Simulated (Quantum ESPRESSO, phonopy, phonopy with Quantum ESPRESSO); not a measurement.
# LiBr (Fm-3m): phonons against volume, part 2 of 3

Which modes of LiBr drive its thermal expansion?

Measurements to reproduce:
- volume expansion coefficient 149.4 1e-6/K and heat capacity C_P per formula unit 48.9 J/mol/K near room temperature (given in “High-Throughput Prediction of Finite-Temperature Properties using the Quasi-Harmonic Approximation”, 2016, arXiv:1603.06924)
- volume expansion coefficient 146.7 1e-6/K near room temperature (given in “Descriptors for thermal expansion in solids”, 2017, arXiv:1701.03966)

Quantum ESPRESSO 7.5; DFT PBE+D3(BJ), scalar-relativistic, plane waves, GBRV ultrasoft pseudopotentials.

So far. Step 15 (Ground state at this cell, V/V0 0.98): The run ends at a pressure of 0.65 GPa. Step 17 (Born charges and dielectric tensor): The Born charges sum to zero within 0.0043 e; the rest is removed before use. Acoustic frequencies in this log differ from zero by the error of the sum rule, which ph.x does not impose.

### 19. Phonons, V/V0 0.98

This step: DFT PBE+D3(BJ), scalar-relativistic, plane waves, GBRV ultrasoft pseudopotentials (phonopy with Quantum ESPRESSO 4.10.0 / 7.5).

Wall time 20 min (4 threads of Intel Xeon Platinum 8488C (Sapphire Rapids), shared host).

Phonopy, LO-TO term from ph.x's tensors. The phonon branches at the labelled points (cm⁻¹):

```
    point  branch 1  branch 2  branch 3  branch 4  branch 5  branch 6
        Γ         0         0         0       200       200       352
  halfway        60        60       109       214       214       306
        X        85        85       114       195       197       197
  halfway        87        96       115       200       202       214
        U        88       114       114       211       214       255
jump to K        88       114       114       211       214       255
  halfway        67        69       111       200       228       347
        Γ         0         0         0       200       200       352
  halfway        56        56        99       206       206       364
        L        80        80       140       224       224       378
  halfway        86        99       130       219       220       319
        W       103       108       108       216       216       250
  halfway        94        97       115       204       207       224
        X        85        85       114       195       197       197
```

No mode is imaginary beyond numerical noise along the path. The highest zone-centre mode (no LO–TO term) moved by +6.8 % for a volume change of -2.0 %.

The time given is that of the 2 pw.x runs on displaced cells behind this step, not all of which are shown.

### 20. Self-consistent run, V/V0 1.04

This step: DFT PBE+D3(BJ), scalar-relativistic, plane waves, GBRV ultrasoft pseudopotentials (Quantum ESPRESSO 7.5).

System of this step: LiBr. Symmetry: Fm-3m, No. 225, cubic system. The conventional cell has a = 5.450 Å, b = 5.450 Å, c = 5.450 Å, α = 90.00°, β = 90.00°, γ = 90.00°. Nearest to Li lie 6 Br at 2.72 Å. Nearest to Br lie 6 Li at 2.72 Å. Farther neighbours and most contacts between anions are not listed.

scf.in reads:

```
 &control
    calculation='scf',
    prefix='x',
    outdir='./tmp',
    pseudo_dir='./pseudo',
    tprnfor=.true.,
    tstress=.true.,
 /
 &system
    ibrav=0,
    nat=2,
    ntyp=2,
    ecutwfc=45.0,
    ecutrho=270.0,
    occupations='fixed',
    nbnd=7,
    vdw_corr='grimme-d3',
    dftd3_version=4,
    dftd3_threebody=.false.,
 /
 &electrons
    conv_thr=1.0d-12,
    mixing_beta=0.7,
    electron_maxstep=100,
 /
ATOMIC_SPECIES
 Li      6.9400  Li.upf
 Br     79.9040  Br.upf
CELL_PARAMETERS angstrom
     0.000000000    2.724826408    2.724826408
     2.724826408    0.000000000    2.724826408
     2.724826408    2.724826408    0.000000000
ATOMIC_POSITIONS crystal
 Li     0.000000000   0.000000000   0.000000000
 Br     0.500000000   0.500000000   0.500000000
K_POINTS automatic
 8 8 8 0 0 0
```

Launch:

```
$ OMP_NUM_THREADS=1 mpirun -n 4 pw.x -nk 4 -in scf.in > scf.out
```

Elapsed: 4 s, on 4 MPI ranks; 15 s of CPU time.

The run ends at a pressure of -1.12 GPa.

### 21. Ph1.040 field d3hess

d3hess.in reads:

```
 &input
    prefix='x',
    outdir='./tmp',
    step=0.001,
 /
```

Launch:

```
$ d3hess.x -in d3hess.in > d3hess.out
```

Run time: 2 s. Hardware: 1 thread.

### 22. Zone-centre response

ph.in reads:

```
phonons
 &inputph
    prefix='x',
    outdir='./tmp',
    fildyn='x.dyn',
    tr2_ph=1.0d-18,
    epsil=.true.,
 /
0.000000000 0.000000000 0.000000000
```

scf.in is that of step 20.

Launch:

```
$ OMP_NUM_THREADS=1 mpirun -n 4 ph.x -nk 4 -in ph.in > ph.out
```

Wall time 33 s (4 MPI ranks); 2.2 min of CPU time.

The Born charges sum to zero within 0.0042 e; the rest is removed before use. Acoustic frequencies in this log differ from zero by the error of the sum rule, which ph.x does not impose.

### 23. Forces on a displaced cell

System of this step: LiBr. The cell holds 54 atoms: 27 Li and 27 Br. Cell: a = 11.560 Å, b = 11.560 Å, c = 11.560 Å, α = 60.0°, β = 60.0°, γ = 60.0°. It derives from LiBr, repeated 3×3×3.

disp-00001.in reads:

```
 &control
    calculation='scf',
    prefix='x',
    outdir='./tmp',
    pseudo_dir='./pseudo',
    tprnfor=.true.,
    disk_io='none',
 /
 &system
    ibrav=0,
    nat=54,
    ntyp=2,
    ecutwfc=45.0,
    ecutrho=270.0,
    occupations='fixed',
    nbnd=137,
    vdw_corr='grimme-d3',
    dftd3_version=4,
    dftd3_threebody=.false.,
 /
 &electrons
    conv_thr=1.0d-11,
    mixing_beta=0.7,
    electron_maxstep=100,
 /
ATOMIC_SPECIES
 Li      6.9400  Li.upf
 Br     79.9040  Br.upf
CELL_PARAMETERS angstrom
     0.000000000    8.174479223    8.174479223
     8.174479223    0.000000000    8.174479223
     8.174479223    8.174479223    0.000000000
ATOMIC_POSITIONS crystal
 Li     0.001730035   0.000000000   0.000000000
 Li     0.333333333   0.000000000   0.000000000
 Li     0.666666667   0.000000000   0.000000000
 Li     0.000000000   0.333333333   0.000000000
 Li     0.333333333   0.333333333   0.000000000
 Li     0.666666667   0.333333333   0.000000000
 Li     0.000000000   0.666666667   0.000000000
 Li     0.333333333   0.666666667   0.000000000
[... 42 atom lines left out ...]
 Br     0.833333333   0.500000000   0.833333333
 Br     0.166666667   0.833333333   0.833333333
 Br     0.500000000   0.833333333   0.833333333
 Br     0.833333333   0.833333333   0.833333333
K_POINTS automatic
 2 2 2 0 0 0
```

Launch:

```
$ OMP_NUM_THREADS=1 mpirun -n 2 pw.x -nk 2 -in disp-00001.in > disp-00001.out
```

The job ended after 23 min (2 MPI ranks).

### 24. Phonons, V/V0 1.04

This step: DFT PBE+D3(BJ), scalar-relativistic, plane waves, GBRV ultrasoft pseudopotentials (phonopy with Quantum ESPRESSO 4.10.0 / 7.5).

It took 23 min on 4 threads.

No mode is imaginary beyond numerical noise along the path. The highest zone-centre mode (no LO–TO term) moved by -13.1 % for a volume change of +4.0 %.

The time given is that of the 2 pw.x runs on displaced cells behind this step, not all of which are shown.

### 25. Self-consistent run, V/V0 1.06

This step: DFT PBE+D3(BJ), scalar-relativistic, plane waves, GBRV ultrasoft pseudopotentials (Quantum ESPRESSO 7.5).

System of this step: LiBr. Symmetry: Fm-3m, No. 225, cubic system. The conventional cell has a = 5.484 Å, b = 5.484 Å, c = 5.484 Å, α = 90.00°, β = 90.00°, γ = 90.00°. Nearest to Li lie 6 Br at 2.74 Å. Nearest to Br lie 6 Li at 2.74 Å. Farther neighbours and most contacts between anions are not listed.

Changes to scf.in since step 22:

```diff
@@ -29,5 +29,5 @@
 CELL_PARAMETERS angstrom
-     0.000000000    2.724826408    2.724826408
-     2.724826408    0.000000000    2.724826408
-     2.724826408    2.724826408    0.000000000
+     0.000000000    2.742182458    2.742182458
+     2.742182458    0.000000000    2.742182458
+     2.742182458    2.742182458    0.000000000
 ATOMIC_POSITIONS crystal
```

Launch:

```
$ OMP_NUM_THREADS=1 mpirun -n 4 pw.x -nk 4 -in scf.in > scf.out
```

Wall time 4.5 s (4 MPI ranks).

The run ends at a pressure of -1.59 GPa.

### 26. Ph1.060 field d3hess

d3hess.in is that of step 21.

Launch:

```
$ d3hess.x -in d3hess.in > d3hess.out
```

Wall time 2.9 s (1 thread).

### 27. Zone-centre response

ph.in is that of step 22.

scf.in is that of step 25.

Launch:

```
$ OMP_NUM_THREADS=1 mpirun -n 4 ph.x -nk 4 -in ph.in > ph.out
```

The job ended after 39 s (4 MPI ranks; 2.6 min of CPU time).

ε∞:

```
3.44 0.00 0.00
0.00 3.44 0.00
0.00 0.00 3.44
```

The Born charges sum to zero within 0.0042 e; the rest is removed before use. Acoustic frequencies in this log differ from zero by the error of the sum rule, which ph.x does not impose.

### 28. A displaced supercell

System of this step: LiBr. The cell holds 54 atoms: 27 Li and 27 Br. Its edges and angles: a = 11.634 Å, b = 11.634 Å, c = 11.634 Å, α = 60.0°, β = 60.0°, γ = 60.0°. It derives from LiBr, repeated 3×3×3.

Changes to disp-00001.in since step 23:

```diff
@@ -29,7 +29,7 @@
 CELL_PARAMETERS angstrom
-     0.000000000    8.174479223    8.174479223
-     8.174479223    0.000000000    8.174479223
-     8.174479223    8.174479223    0.000000000
+     0.000000000    8.226547374    8.226547374
+     8.226547374    0.000000000    8.226547374
+     8.226547374    8.226547374    0.000000000
 ATOMIC_POSITIONS crystal
- Li     0.001730035   0.000000000   0.000000000
+ Li     0.001719085   0.000000000   0.000000000
  Li     0.333333333   0.000000000   0.000000000
```

Launch:

```
$ OMP_NUM_THREADS=1 mpirun -n 2 pw.x -nk 2 -in disp-00001.in > disp-00001.out
```

The job ended after 26 min (2 MPI ranks).

### 29. Phonons, V/V0 1.06

This step: DFT PBE+D3(BJ), scalar-relativistic, plane waves, GBRV ultrasoft pseudopotentials (phonopy with Quantum ESPRESSO 4.10.0 / 7.5).

Run time: 26 min. Hardware: 4 threads.

Phonopy, LO-TO term from ph.x's tensors. The phonon branches at the labelled points (cm⁻¹):

```
    point  branch 1  branch 2  branch 3  branch 4  branch 5  branch 6
        Γ         0         0         0       150       150       325
  halfway        56        56        93       167       167       279
        X        82        82       109       137       144       144
  halfway        82        90       112       143       151       168
        U        80       103       109       163       166       218
jump to K        80       103       109       163       166       218
  halfway        53        65        98       156       183       320
        Γ         0         0         0       150       150       325
  halfway        47        47        89       161       161       337
        L        66        66       126       185       185       351
  halfway        74        88       119       177       178       289
        W        90       103       103       167       167       215
  halfway        87        89       112       149       157       182
        X        82        82       109       137       144       144
```

No mode is imaginary beyond numerical noise along the path. The highest zone-centre mode (no LO–TO term) moved by -19.7 % for a volume change of +6.0 %.

The time given is that of the 2 pw.x runs on displaced cells behind this step, not all of which are shown.

### 30. Self-consistent run, V/V0 1.085

This step: DFT PBE+D3(BJ), scalar-relativistic, plane waves, GBRV ultrasoft pseudopotentials (Quantum ESPRESSO 7.5).

System of this step: LiBr. Symmetry: Fm-3m, No. 225, cubic system. Conventional cell: a = 5.527 Å, b = 5.527 Å, c = 5.527 Å, α = 90.00°, β = 90.00°, γ = 90.00°. Li has 6 Br at 2.76 Å nearest. Nearest to Br lie 6 Li at 2.76 Å. Farther neighbours and most contacts between anions are not listed.

Changes to scf.in since step 27:

```diff
@@ -29,5 +29,5 @@
 CELL_PARAMETERS angstrom
-     0.000000000    2.742182458    2.742182458
-     2.742182458    0.000000000    2.742182458
-     2.742182458    2.742182458    0.000000000
+     0.000000000    2.763573201    2.763573201
+     2.763573201    0.000000000    2.763573201
+     2.763573201    2.763573201    0.000000000
 ATOMIC_POSITIONS crystal
```

Launch:

```
$ OMP_NUM_THREADS=1 mpirun -n 4 pw.x -nk 4 -in scf.in > scf.out
```

Elapsed: 4.1 s, on 4 MPI ranks; 15 s of CPU time.

The run ends at a pressure of -2.12 GPa.

### 31. Ph1.085 field d3hess

d3hess.in is that of step 26.

Launch:

```
$ d3hess.x -in d3hess.in > d3hess.out
```

Elapsed: 2.3 s, on 1 thread.

### 32. The ladder

### 33. Zone-centre response

ph.in is that of step 27.

scf.in is that of step 30.

Launch:

```
$ OMP_NUM_THREADS=1 mpirun -n 4 ph.x -nk 4 -in ph.in > ph.out
```

It took 37 s on 4 MPI ranks.

The Born charges sum to zero within 0.0042 e; the rest is removed before use. Acoustic frequencies in this log differ from zero by the error of the sum rule, which ph.x does not impose.

### 34. A displaced supercell

System of this step: LiBr. The cell holds 54 atoms: 27 Li and 27 Br. Cell: a = 11.725 Å, b = 11.725 Å, c = 11.725 Å, α = 60.0°, β = 60.0°, γ = 60.0°. It derives from LiBr, repeated 3×3×3.

Changes to disp-00001.in since step 28:

```diff
@@ -29,7 +29,7 @@
 CELL_PARAMETERS angstrom
-     0.000000000    8.226547374    8.226547374
-     8.226547374    0.000000000    8.226547374
-     8.226547374    8.226547374    0.000000000
+     0.000000000    8.290719603    8.290719603
+     8.290719603    0.000000000    8.290719603
+     8.290719603    8.290719603    0.000000000
 ATOMIC_POSITIONS crystal
- Li     0.001719085   0.000000000   0.000000000
+ Li     0.001705779   0.000000000   0.000000000
  Li     0.333333333   0.000000000   0.000000000
```

Launch:

```
$ OMP_NUM_THREADS=1 mpirun -n 2 pw.x -nk 2 -in disp-00001.in > disp-00001.out
```

The job ended after 24 min (2 MPI ranks; 47 min of CPU time).

### 35. Lattice dynamics at this volume, V/V0 1.085

This step: DFT PBE+D3(BJ), scalar-relativistic, plane waves, GBRV ultrasoft pseudopotentials (phonopy with Quantum ESPRESSO 4.10.0 / 7.5).

Run time: 25 min. Hardware: 4 threads; 1.6 h of CPU time.

Phonopy, LO-TO term from ph.x's tensors. The phonon branches at the labelled points (cm⁻¹):

```
    point  branch 1  branch 2  branch 3  branch 4  branch 5  branch 6
        Γ         0         0         0       135       135       318
  halfway        56        56        88       153       153       271
        X        81        81       105       120       128       128
  halfway        80        88       111       125       136       154
        U        77       100       107       148       152       207
jump to K        77       100       107       148       152       207
  halfway        50        64        94       142       170       313
        Γ         0         0         0       135       135       318
  halfway        44        44        86       147       147       330
        L        62        62       122       174       174       344
  halfway        70        85       115       165       166       280
        W        86       101       101       152       152       205
  halfway        84        88       111       132       142       170
        X        81        81       105       120       128       128
```

No mode is imaginary beyond numerical noise along the path. The highest zone-centre mode (no LO–TO term) moved by -27.8 % for a volume change of +8.5 %.

The time given is that of the 2 pw.x runs on displaced cells behind this step, not all of which are shown.

### 36. Mode Grüneisen parameters

This step: DFT PBE+D3(BJ), scalar-relativistic, plane waves, GBRV ultrasoft pseudopotentials (phonopy 4.10.0).

This step gave:

```yaml
share_of_modes_with_a_negative_grueneisen_parameter: 0
```

Mean Grüneisen, by row:

```
T (K)  heat-capacity-weighted mean  root mean square
   50                        1.628             1.763
  100                        1.832             1.996
  200                        1.897             2.063
  300                        1.904              2.07
  500                        1.907             2.073
  800                        1.907             2.074
```

The mean mode Grueneisen parameter by wavenumber:

```
wavenumber (cm⁻¹)  mean mode Grueneisen parameter
                6                               -
               18                            1.47
               31                            1.67
               43                            1.67
               56                            1.75
               68                            1.75
               80                             1.6
               93                            1.31
              105                            1.14
              117                            1.12
              130                            1.28
              142                               -
              154                               -
              167                               -
              179                            3.59
              192                            3.13
              204                            2.81
              216                            2.58
              229                            2.21
              241                            1.99
              253                            1.82
              266                            1.69
              278                            1.54
              290                            1.39
              303                            1.31
              315                            1.22
              328                            1.14
              340                            1.05
              352                            1.03
              365                           0.986
```

Volume series, by row:

```
 V/V0  V (Å³/atom)  pressure (GPa)  E - E0 (meV/atom)  gap (eV)  zero-point energy (meV/atom)  lowest on the path (cm⁻¹)  highest at Gamma without the LO-TO term (cm⁻¹)
 0.98        19.06           0.647              0.792     5.347                         31.57                          0                                           199.5
    1        19.45          -0.005                  0     5.247                         30.34                          0                                           186.9
 1.02        19.84          -0.592              0.705     5.152                         29.16                          0                                           174.6
 1.04        20.23          -1.118              2.758     5.063                         28.01                          0                                           162.4
 1.06        20.62          -1.592              6.026     4.978                         26.88                          0                                             150
1.085        21.11          -2.117              11.63     4.877                         25.52                          0                                           134.9
```

(Continued in part 3 of 3.)

[Logs are printed without paths, hosts, clocks, repeated set-up lines and the standing remarks that a program may print on its own settings, such as how far it seeks lower states.]

[Hosts, paths, dates, database ids (printed as entryN), source tags and the programs' standing remarks are cut or masked in the printed files.]

[A step with changed settings may run another functional than the one named; its input shows which.]

[Pressures of single members of a volume series are the stress at the run's cutoff; with an incomplete basis they can lie off −dE/dV of the same runs, and they are not shown converged.]
